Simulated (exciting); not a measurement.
Consider TlBr, space group Fm-3m.

```xyz
2
Lattice="0.0000 3.3420 3.3420 3.3420 0.0000 3.3420 3.3420 3.3420 0.0000" Properties=species:S:1:pos:R:3 pbc="T T T"
Tl    0.0000    0.0000    0.0000
Br    3.3420    3.3420    3.3420
```

Absorber: atom 1, with 6 Br at 3.34 Å (octahedral, site symmetry m-3m). Method: exciting, all-electron LAPW+lo, LDA, exchange and screened direct term (singlet BSE), 4×4×4 shifted k points, 27 conduction bands, |G+q| up to 3 bohr⁻¹ (2 in the exchange term), full RPA screening with nempty = 53, Lorentzian half width 2.83 eV.

Q: What does the Tl L₃ spectrum look like, and is there a bound core exciton?

Bound core exciton? No bright one: the first bright state (over 5 % of the brightest) lies at 1.93 eV from the Kohn–Sham onset and at 1.61 eV from the lowest bare transition of its own mesh; weaker or dark states reach down to -0.85 eV. Maxima (height): 8.1 eV (1.00).

Energy from the Kohn–Sham onset, core level to the lowest empty state found on the meshes used; Im ε in relative units:

```
E (eV)  Im ε
 -11.5  0.04
 -11.0  0.04
 -10.5  0.05
 -10.0  0.05
  -9.5  0.05
  -9.0  0.05
  -8.5  0.06
  -8.0  0.06
  -7.5  0.07
  -7.0  0.07
  -6.5  0.07
  -6.0  0.08
  -5.5  0.09
  -5.0  0.09
  -4.5  0.10
  -4.0  0.11
  -3.5  0.12
  -3.0  0.13
  -2.5  0.15
  -2.0  0.16
  -1.5  0.18
  -1.0  0.20
  -0.5  0.23
   0.0  0.26
   0.5  0.30
   1.0  0.34
   1.5  0.38
   2.0  0.43
   2.5  0.48
   3.0  0.54
   3.5  0.59
   4.0  0.65
   4.5  0.71
   5.0  0.77
   5.5  0.83
   6.0  0.88
   6.5  0.92
   7.0  0.96
   7.5  0.99
   8.0  1.00
   8.5  1.00
   9.0  0.98
   9.5  0.97
  10.0  0.95
  10.5  0.94
  11.0  0.93
  11.5  0.92
  12.0  0.92
  12.5  0.91
  13.0  0.91
  13.5  0.90
  14.0  0.90
  14.5  0.90
  15.0  0.90
  15.5  0.88
  16.0  0.86
  16.5  0.84
  17.0  0.80
  17.5  0.77
  18.0  0.74
  18.5  0.70
  19.0  0.67
  19.5  0.64
  20.0  0.61
  20.5  0.58
  21.0  0.55
```

Binding energies aren't converged on 64 k points, and fine structure above the first lines is partly noise of the mesh. The kernel cutoff is low for a compact core orbital, so the effect of exchange is a lower bound. The zero comes from the unshifted 4×4×4 ground-state mesh; it is exact only where the band minimum lies on that mesh. The conduction states carry no spin here, so the exchange coupling to the spinor core hole is only partly held. This core level is treated alone, with no coupling to its spin–orbit partner. The Kohn–Sham onset, 12524 eV, is no photon energy (tabulated edge of the element: 12658 eV): the scale needs a rigid shift. Bands and screening come from semilocal DFT, whose small gap overscreens. Vibrations and energy-dependent lifetimes are left out. The structure is a Materials Project entry, computed there, and may be a hypothetical form.

Measured cost of this study's runs, whether or not they are used above (exciting, LDA, LAPW, TlBr, 2 atoms, k-mesh 4×4×4), all on 4 MPI ranks of Arm Neoverse V2, shared host:

| run | empty bands | runs | wall time |
| --- | --- | --- | --- |
| SCF | – | 2 | 22 to 26 s each |
| core-level BSE | 27 | 1 | 22 min |

Each time is that of one step. Some steps read the files of earlier runs, which need not all be listed here.

[Banner, clock and machine lines of the logs are left out without a mark of their own.]

[Logs are printed without paths, hosts, clocks, repeated set-up lines and the standing remarks that a program may print on its own settings, such as how far it seeks lower states.]

[Hosts, paths, dates, database ids (printed as entryN), source tags and the programs' standing remarks are cut or masked in the printed files.]
